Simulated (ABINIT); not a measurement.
**Zero-point renormalisation of the gap of SiC (scaled on purpose to 0.92 of the tabulated volume) by perturbation theory**

How far do phonons shift the band edges of SiC (scaled on purpose to 0.92 of the tabulated volume), and how fast does the sum over wavevectors converge?

Main program and level: ABINIT 10.8.3; DFT PBE, scalar-relativistic, plane waves, PseudoDojo norm-conserving pseudopotentials.

**1. Starting point**

It takes space group F-43m (No. 216, cubic). The conventional cell has a = 4.239 Å, b = 4.239 Å, c = 4.239 Å, α = 90.00°, β = 90.00°, γ = 90.00°. Si has 4 C at 1.84 Å nearest. Nearest to C lie 4 Si at 1.84 Å. Farther neighbours are not listed.

**2. Ground state**

The ground state, with its potential written out for the Sternheimer part of the self-energy.

The input, gs.abi:

```
# ground state
tolvrs 1.0d-16
prtden 1
prtwf 1

# basis, mesh and filling
ecut 41.0
ngkpt 8 8 8
nshiftk 1
shiftk 0.0 0.0 0.0
istwfk *1
occopt 1
nband 4
nstep 100
diemac 9.0
prtebands 0
prtgsr 0

# cell and atoms
acell 3*1.0 Angstrom
rprim 
    -2.119271052 0.0 2.119271052
    0.0 2.119271052 2.119271052
    -2.119271052 2.119271052 0.0
ntypat 2
znucl 14 6
natom 2
typat 1 2
xred 
    0.0 0.0 0.0
    0.25 0.25 0.25
pp_dirpath "./pseudo"
pseudos "Si.upf, C.upf"

prtpot 1
```

On the command line:

```
$ OMP_NUM_THREADS=1 mpirun -n 5 abinit gs.abi > gs.log
```

Numbers of over 12 decimals in the logs are rounded to 6 here.

What it wrote:

```text
- input  file    -> gs.abi
- output file    -> gs.abo
- root for input  files -> gsi
- root for output files -> gso

 Symmetries : space group F-4 3 m (#216); Bravais cF (face-center cubic)
================================================================================
 Values of the parameters that define the memory need of the present run
     intxc =       0    ionmov =       0      iscf =       7    lmnmax =       6
     lnmax =       6     mgfft =      36  mpssoang =       3    mqgrid =    3001
[...]
0.04688    0.09375    0.04688    0.02344    0.01172
           xangst      0.0000000000E+00  0.0000000000E+00  0.0000000000E+00
[...]
xcart      0.0000000000E+00  0.0000000000E+00  0.0000000000E+00
                      -2.0024209374E+00  2.0024209374E+00  2.0024209374E+00
             xred      0.0000000000E+00  0.0000000000E+00  0.0000000000E+00
                       2.5000000000E-01  2.5000000000E-01  2.5000000000E-01
            znucl       14.00000    6.00000

================================================================================
[key lines of the parts left out:]
pressure_GPa:   2.5163E+01
```

Wall time 7.1 s (5 MPI ranks of Intel Xeon at 2.80GHz (Skylake/Cascade Lake), shared host); peak memory 0.08 GiB; 34 s of CPU time.

This step gave:

```
free energy     : -279.3185 eV
volume per atom : 9.518 Å³
pressure        : 25.16 GPa
```

The run ends at a pressure of 25.16 GPa.

**3. Phonons and first-order potentials**

Phonons and first-order potentials on the 4×4×4 mesh, with the field response for the long-range dipole terms.

The input, dfpt.abi:

```
ndtset 9

# common to the responses
getwfk_filepath "gso_WFK"
nqpt 1
kptopt 3
rfphon 1
rfatpol 1 2
rfdir 1 1 1
tolvrs 1.0d-08
prtpot 1
prtwf 0
prepgkk 0

# d/dk
qpt1 0.0 0.0 0.0
kptopt1 2
rfphon1 0
rfelfd1 2
iscf1 -3
tolvrs1 0.0
tolwfr1 1.0d-18
prtwf1 1
prtpot1 0

# zone centre: displacements and field
qpt2 0.0 0.0 0.0
kptopt2 2
rfelfd2 3
getddk2 1

# the other wavevectors
qpt3 0.25 0.0 0.0
qpt4 0.5 0.0 0.0
qpt5 0.25 0.25 0.0
qpt6 0.5 0.25 0.0
qpt7 -0.25 0.25 0.0
qpt8 0.5 0.5 0.0
qpt9 -0.25 0.5 0.25
getwfq_filepath3 "gso_WFK"
getwfq_filepath4 "gso_WFK"
getwfq_filepath5 "gso_WFK"
getwfq_filepath6 "gso_WFK"
getwfq_filepath7 "gso_WFK"
getwfq_filepath8 "gso_WFK"
getwfq_filepath9 "gso_WFK"

# basis, mesh and filling
ecut 41.0
ngkpt 8 8 8
nshiftk 1
shiftk 0.0 0.0 0.0
istwfk *1
occopt 1
nband 4
nstep 100
diemac 9.0
prtebands 0
prtgsr 0

# cell and atoms
acell 3*1.0 Angstrom
rprim 
    -2.119271052 0.0 2.119271052
    0.0 2.119271052 2.119271052
    -2.119271052 2.119271052 0.0
ntypat 2
znucl 14 6
natom 2
typat 1 2
xred 
    0.0 0.0 0.0
    0.25 0.25 0.25
pp_dirpath "./pseudo"
pseudos "Si.upf, C.upf"
```

On the command line:

```
$ OMP_NUM_THREADS=1 mpirun -n 5 abinit dfpt.abi > dfpt.log
```

What it wrote:

```text
- input  file    -> dfpt.abi
- output file    -> dfpt.abo
- root for input  files -> dfpti
- root for output files -> dfpto

 DATASET    1 : space group F-4 3 m (#216); Bravais cF (face-center cubic)
================================================================================
 Values of the parameters that define the memory need for DATASET  1 (RF).
     intxc =       0      iscf =      -3    lmnmax =       6     lnmax =       6
     mgfft =      36  mpssoang =       3    mqgrid =    3001     natom =       2
[...]
[...]
                       outvars : Printing only first  50 k-points.
           xangst      0.0000000000E+00  0.0000000000E+00  0.0000000000E+00
[...]
xcart      0.0000000000E+00  0.0000000000E+00  0.0000000000E+00
                      -2.0024209374E+00  2.0024209374E+00  2.0024209374E+00
             xred      0.0000000000E+00  0.0000000000E+00  0.0000000000E+00
                       2.5000000000E-01  2.5000000000E-01  2.5000000000E-01
            znucl       14.00000    6.00000

================================================================================
```

It took 28 min on 5 MPI ranks; peak memory 0.13 GiB; 2.3 h of CPU time.

ε∞:

```
6.87 0.00 0.00
0.00 6.87 0.00
0.00 0.00 6.87
```

The ε∞ is isotropic, 6.87.

**4. Bands for the sum, k-mesh 4×4×4**

The sum over wavevectors needs wavefunctions at k + q, with a few empty bands.

The input, nscf4_14.abi:

```
# bands on the mesh of the sum
iscf -2
getden_filepath "gso_DEN"
tolwfr 1.0d-16
nbdbuf 4
prtwf 1

# basis, mesh and filling
ecut 41.0
ngkpt 4 4 4
nshiftk 1
shiftk 0.0 0.0 0.0
istwfk *1
occopt 1
nband 18
nstep 100
diemac 9.0
prtebands 0
prtgsr 0

# cell and atoms
acell 3*1.0 Angstrom
rprim 
    -2.119271052 0.0 2.119271052
    0.0 2.119271052 2.119271052
    -2.119271052 2.119271052 0.0
ntypat 2
znucl 14 6
natom 2
typat 1 2
xred 
    0.0 0.0 0.0
    0.25 0.25 0.25
pp_dirpath "./pseudo"
pseudos "Si.upf, C.upf"
```

On the command line:

```
$ OMP_NUM_THREADS=1 mpirun -n 5 abinit nscf4_14.abi > nscf4_14.log
```

What it wrote:

```text
- input  file    -> nscf4_14.abi
- output file    -> nscf4_14.abo
- root for input  files -> nscf4_14i
- root for output files -> nscf4_14o

 Symmetries : space group F-4 3 m (#216); Bravais cF (face-center cubic)
================================================================================
 Values of the parameters that define the memory need of the present run
     intxc =       0    ionmov =       0      iscf =      -2    lmnmax =       6
     lnmax =       6     mgfft =      36  mpssoang =       3    mqgrid =    3001
[...]
typat      1  2
              wtk        0.01563    0.12500    0.06250    0.09375    0.37500    0.18750
                         0.04688    0.09375
           xangst      0.0000000000E+00  0.0000000000E+00  0.0000000000E+00
[...]
xcart      0.0000000000E+00  0.0000000000E+00  0.0000000000E+00
                      -2.0024209374E+00  2.0024209374E+00  2.0024209374E+00
             xred      0.0000000000E+00  0.0000000000E+00  0.0000000000E+00
                       2.5000000000E-01  2.5000000000E-01  2.5000000000E-01
            znucl       14.00000    6.00000

================================================================================
```

The job ended after 7.2 s (5 MPI ranks; peak memory 0.07 GiB; 33 s of CPU time).

Numbers from this step:

* gap on the mesh of this run: 1.282 eV

**5. Self-energy, k-mesh 4×4×4, fine mesh 4×4×4**

The Fan–Migdal and Debye–Waller terms at the band edges. High empty bands enter by the Sternheimer equation, and the divergence of polar coupling at the zone centre is integrated analytically.

The input, eph_q4.abi:

```
# electron-phonon self-energy
optdriver 7
eph_task 4
getddb_filepath "merged_DDB"
getdvdb_filepath "merged_DVDB"
getwfk_filepath "nscf4_14o_WFK"
getpot_filepath "gso_POT"
ddb_ngqpt 4 4 4
eph_ngqpt_fine 4 4 4
eph_stern 1
eph_intmeth 1
zcut 0.01 eV
tmesh 0.0 100.0 9
gw_qprange 0
symsigma 1
eph_frohl_ntheta 12
nfreqsp 241
freqspmax 2.4 eV
prtphdos 0
mixprec 1
boxcutmin 1.1
tolwfr 1.0d-14

# basis, mesh and filling
ecut 41.0
ngkpt 4 4 4
nshiftk 1
shiftk 0.0 0.0 0.0
istwfk *1
occopt 1
nband 14
nstep 100
diemac 9.0
prtebands 0
prtgsr 0

# cell and atoms
acell 3*1.0 Angstrom
rprim 
    -2.119271052 0.0 2.119271052
    0.0 2.119271052 2.119271052
    -2.119271052 2.119271052 0.0
ntypat 2
znucl 14 6
natom 2
typat 1 2
xred 
    0.0 0.0 0.0
    0.25 0.25 0.25
pp_dirpath "./pseudo"
pseudos "Si.upf, C.upf"
```

The input, mrgddb.in:

```
merged_DDB
merged
8
dfpto_DS2_DDB
dfpto_DS3_DDB
dfpto_DS4_DDB
dfpto_DS5_DDB
dfpto_DS6_DDB
dfpto_DS7_DDB
dfpto_DS8_DDB
dfpto_DS9_DDB
```

The input, mrgdv.in:

```
merged_DVDB
merged
28
dfpto_DS2_POT1
dfpto_DS2_POT4
dfpto_DS3_POT1
dfpto_DS3_POT2
dfpto_DS3_POT4
dfpto_DS3_POT5
dfpto_DS4_POT1
dfpto_DS4_POT2
dfpto_DS4_POT4
dfpto_DS4_POT5
dfpto_DS5_POT1
dfpto_DS5_POT4
dfpto_DS6_POT1
dfpto_DS6_POT2
dfpto_DS6_POT3
dfpto_DS6_POT4
dfpto_DS6_POT5
dfpto_DS6_POT6
dfpto_DS7_POT1
dfpto_DS7_POT3
dfpto_DS7_POT4
dfpto_DS7_POT6
dfpto_DS8_POT1
dfpto_DS8_POT4
dfpto_DS9_POT1
dfpto_DS9_POT2
dfpto_DS9_POT4
dfpto_DS9_POT5
```

On the command line:

```
$ OMP_NUM_THREADS=1 mpirun -n 5 abinit eph_q4.abi > eph_q4.log
```

What it wrote:

```text
- input  file    -> eph_q4.abi
- output file    -> eph_q4.abo
- root for input  files -> eph_q4i
- root for output files -> eph_q4o

 Symmetries : space group F-4 3 m (#216); Bravais cF (face-center cubic)
================================================================================
 Values of the parameters that define the memory need of the present run
     intxc =       0    ionmov =       0      iscf =       7    lmnmax =       6
     lnmax =       6     mgfft =      18  mpssoang =       3    mqgrid =    3001
[...]
tolwfr      1.00000000E-14
            tmesh      0.00000000E+00  1.00000000E+02  9.00000000E+00
            typat      1  2
           xangst      0.0000000000E+00  0.0000000000E+00  0.0000000000E+00
[...]
xcart      0.0000000000E+00  0.0000000000E+00  0.0000000000E+00
                      -2.0024209374E+00  2.0024209374E+00  2.0024209374E+00
             xred      0.0000000000E+00  0.0000000000E+00  0.0000000000E+00
                       2.5000000000E-01  2.5000000000E-01  2.5000000000E-01
             zcut      3.67493222E-04 Hartree
            znucl       14.00000    6.00000

================================================================================
```

Run time: 7.5 s. Hardware: 5 MPI ranks; peak memory 0.08 GiB.

Bands 1 to 4 are filled; E_QP and Z are left blank where the level sits near a pole and the linearised equation fails. Self energy, by row:

```
T (K)   k1   k2  k3  band  E_KS (eV)  E_QP (eV)  E_QP - E_KS (eV)  Re Sigma(E_KS) (eV)  Im Sigma(E_KS) (eV)      Z  Fan-Migdal (eV)  Debye-Waller (eV)
    0    0    0   0     2      7.684      7.805             0.121                0.147               -0.001  0.822           -1.219              1.366
    0    0    0   0     3      7.684      7.805             0.121                0.147               -0.001  0.822           -1.219              1.366
    0    0    0   0     4      7.684      7.805             0.121                0.147               -0.001  0.822           -1.219              1.366
    0    0    0   0     5      14.89      14.73            -0.168               -0.197               -0.002   0.85           -0.434              0.237
  300    0    0   0     2      7.684      7.814              0.13                 0.16               -0.001  0.811           -1.574              1.734
  300    0    0   0     3      7.684      7.814              0.13                 0.16               -0.001  0.811           -1.574              1.734
  300    0    0   0     4      7.684      7.814              0.13                 0.16               -0.001  0.811           -1.574              1.734
  300    0    0   0     5      14.89       14.7            -0.196               -0.238               -0.002  0.822           -0.538              0.299
  600    0    0   0     2      7.684      7.836             0.152                0.198               -0.001  0.764           -2.413              2.611
  600    0    0   0     3      7.684      7.836             0.152                0.198               -0.001  0.764           -2.413              2.611
  600    0    0   0     4      7.684      7.836             0.152                0.198               -0.001  0.764           -2.413              2.611
  600    0    0   0     5      14.89      14.64            -0.254               -0.334               -0.003  0.759           -0.784               0.45
    0  0.5  0.5   0     3      4.329      4.401             0.072                0.143                -0.01  0.504           -0.699              0.842
    0  0.5  0.5   0     4      4.329      4.401             0.072                0.143                -0.01  0.504           -0.699              0.842
    0  0.5  0.5   0     5      8.966      8.874            -0.093               -0.134               -0.005   0.69           -0.202              0.068
  300  0.5  0.5   0     3      4.329          -                 -                0.153               -0.011      -           -0.918              1.071
  300  0.5  0.5   0     4      4.329          -                 -                0.153               -0.011      -           -0.918              1.071
  300  0.5  0.5   0     5      8.966      8.874            -0.092               -0.138               -0.005  0.671           -0.232              0.094
  600  0.5  0.5   0     3      4.329          -                 -                0.174               -0.016      -           -1.442              1.617
  600  0.5  0.5   0     4      4.329          -                 -                0.174               -0.016      -           -1.442              1.617
  600  0.5  0.5   0     5      8.966      8.877            -0.089                -0.15               -0.007  0.594           -0.303              0.153
```

Non-adiabatic Allen-Heine-Cardona theory, fixed cell. Shift of the fundamental gap, on the mass shell against temperature:

```
temperature (K)  shift of the fundamental gap, on the mass shell (meV)
              0                                                   -281
            100                                                   -281
            200                                                   -286
            300                                                   -298
            400                                                   -312
            500                                                   -329
            600                                                   -348
            700                                                   -368
            800                                                   -388
```

**6. Self-energy, k-mesh 8×8×8, fine mesh 8×8×8**

A denser mesh for the sum, with the potentials interpolated from the coarse one.

eph_q8.abi, as its differences from eph_q4.abi of step 5:

```diff
@@ -5,6 +5,6 @@
 getdvdb_filepath "merged_DVDB"
-getwfk_filepath "nscf4_14o_WFK"
+getwfk_filepath "nscf8_14o_WFK"
 getpot_filepath "gso_POT"
 ddb_ngqpt 4 4 4
-eph_ngqpt_fine 4 4 4
+eph_ngqpt_fine 8 8 8
 eph_stern 1
@@ -25,3 +25,3 @@
 ecut 41.0
-ngkpt 4 4 4
+ngkpt 8 8 8
 nshiftk 1
```

On the command line:

```
$ OMP_NUM_THREADS=1 mpirun -n 5 abinit eph_q8.abi > eph_q8.log
```

What it wrote:

```text
- input  file    -> eph_q8.abi
- output file    -> eph_q8.abo
- root for input  files -> eph_q8i
- root for output files -> eph_q8o

 Symmetries : space group F-4 3 m (#216); Bravais cF (face-center cubic)
================================================================================
 Values of the parameters that define the memory need of the present run
     intxc =       0    ionmov =       0      iscf =       7    lmnmax =       6
     lnmax =       6     mgfft =      18  mpssoang =       3    mqgrid =    3001
[...]
tolwfr      1.00000000E-14
            tmesh      0.00000000E+00  1.00000000E+02  9.00000000E+00
            typat      1  2
           xangst      0.0000000000E+00  0.0000000000E+00  0.0000000000E+00
[...]
xcart      0.0000000000E+00  0.0000000000E+00  0.0000000000E+00
                      -2.0024209374E+00  2.0024209374E+00  2.0024209374E+00
             xred      0.0000000000E+00  0.0000000000E+00  0.0000000000E+00
                       2.5000000000E-01  2.5000000000E-01  2.5000000000E-01
             zcut      3.67493222E-04 Hartree
            znucl       14.00000    6.00000

================================================================================
```

Wall time 15 s (5 MPI ranks); peak memory 0.1 GiB.

Bands 1 to 4 are filled; E_QP and Z are left blank where the level sits near a pole and the linearised equation fails. Self energy, by row:

```
T (K)   k1   k2  k3  band  E_KS (eV)  E_QP (eV)  E_QP - E_KS (eV)  Re Sigma(E_KS) (eV)  Im Sigma(E_KS) (eV)      Z  Fan-Migdal (eV)  Debye-Waller (eV)
    0    0    0   0     2      7.684      7.792             0.108                0.125               -0.001  0.865           -1.265               1.39
    0    0    0   0     3      7.684      7.792             0.108                0.125               -0.001  0.865           -1.265               1.39
    0    0    0   0     4      7.684      7.792             0.108                0.125               -0.001  0.865           -1.265               1.39
    0    0    0   0     5      14.89          -                 -                -0.17               -0.045      -           -0.411              0.241
  300    0    0   0     2      7.684      7.801             0.118                0.143               -0.002  0.822           -1.681              1.824
  300    0    0   0     3      7.684      7.801             0.118                0.143               -0.002  0.822           -1.681              1.824
  300    0    0   0     4      7.684      7.801             0.118                0.143               -0.002  0.822           -1.681              1.824
  300    0    0   0     5      14.89          -                 -               -0.199               -0.053      -           -0.514              0.315
  600    0    0   0     2      7.684      7.813             0.129                0.199               -0.007  0.649           -2.589              2.789
  600    0    0   0     3      7.684      7.813             0.129                0.199               -0.007  0.649           -2.589              2.789
  600    0    0   0     4      7.684      7.813             0.129                0.199               -0.007  0.649           -2.589              2.789
  600    0    0   0     5      14.89          -                 -               -0.267               -0.072      -           -0.747               0.48
    0  0.5  0.5   0     3      4.329          -                 -                0.058               -0.037      -           -0.799              0.857
    0  0.5  0.5   0     4      4.329          -                 -                0.058               -0.037      -           -0.799              0.857
    0  0.5  0.5   0     5      8.966      8.897            -0.069               -0.075               -0.001  0.921           -0.145               0.07
  300  0.5  0.5   0     3      4.329          -                 -                0.056               -0.049      -           -1.071              1.127
  300  0.5  0.5   0     4      4.329          -                 -                0.056               -0.049      -           -1.071              1.127
  300  0.5  0.5   0     5      8.966      8.893            -0.074               -0.081               -0.001  0.911           -0.181                0.1
  600  0.5  0.5   0     3      4.329          -                 -                0.052               -0.077      -           -1.675              1.727
  600  0.5  0.5   0     4      4.329          -                 -                0.052               -0.077      -           -1.675              1.727
  600  0.5  0.5   0     5      8.966       8.88            -0.086               -0.098               -0.001  0.878           -0.263              0.164
```

Non-adiabatic Allen-Heine-Cardona theory, fixed cell. Table of shift of the fundamental gap, on the mass shell by temperature:

```
temperature (K)  shift of the fundamental gap, on the mass shell (meV)
              0                                                   -200
            100                                                   -202
            200                                                   -209
            300                                                   -224
            400                                                   -245
            500                                                   -270
            600                                                   -297
            700                                                   -327
            800                                                   -359
```

On the mass shell the zero-point shift moves by +81 meV from the mesh before.

[end of part 1 of 3]

[Launcher and loader lines and one remark on files are left out of these logs.]

[Logs are printed without paths, hosts, clocks, repeated set-up lines and the standing remarks that a program may print on its own settings, such as how far it seeks lower states.]

[Hosts, paths, dates, database ids (printed as entryN), source tags and the programs' standing remarks are cut or masked in the printed files.]
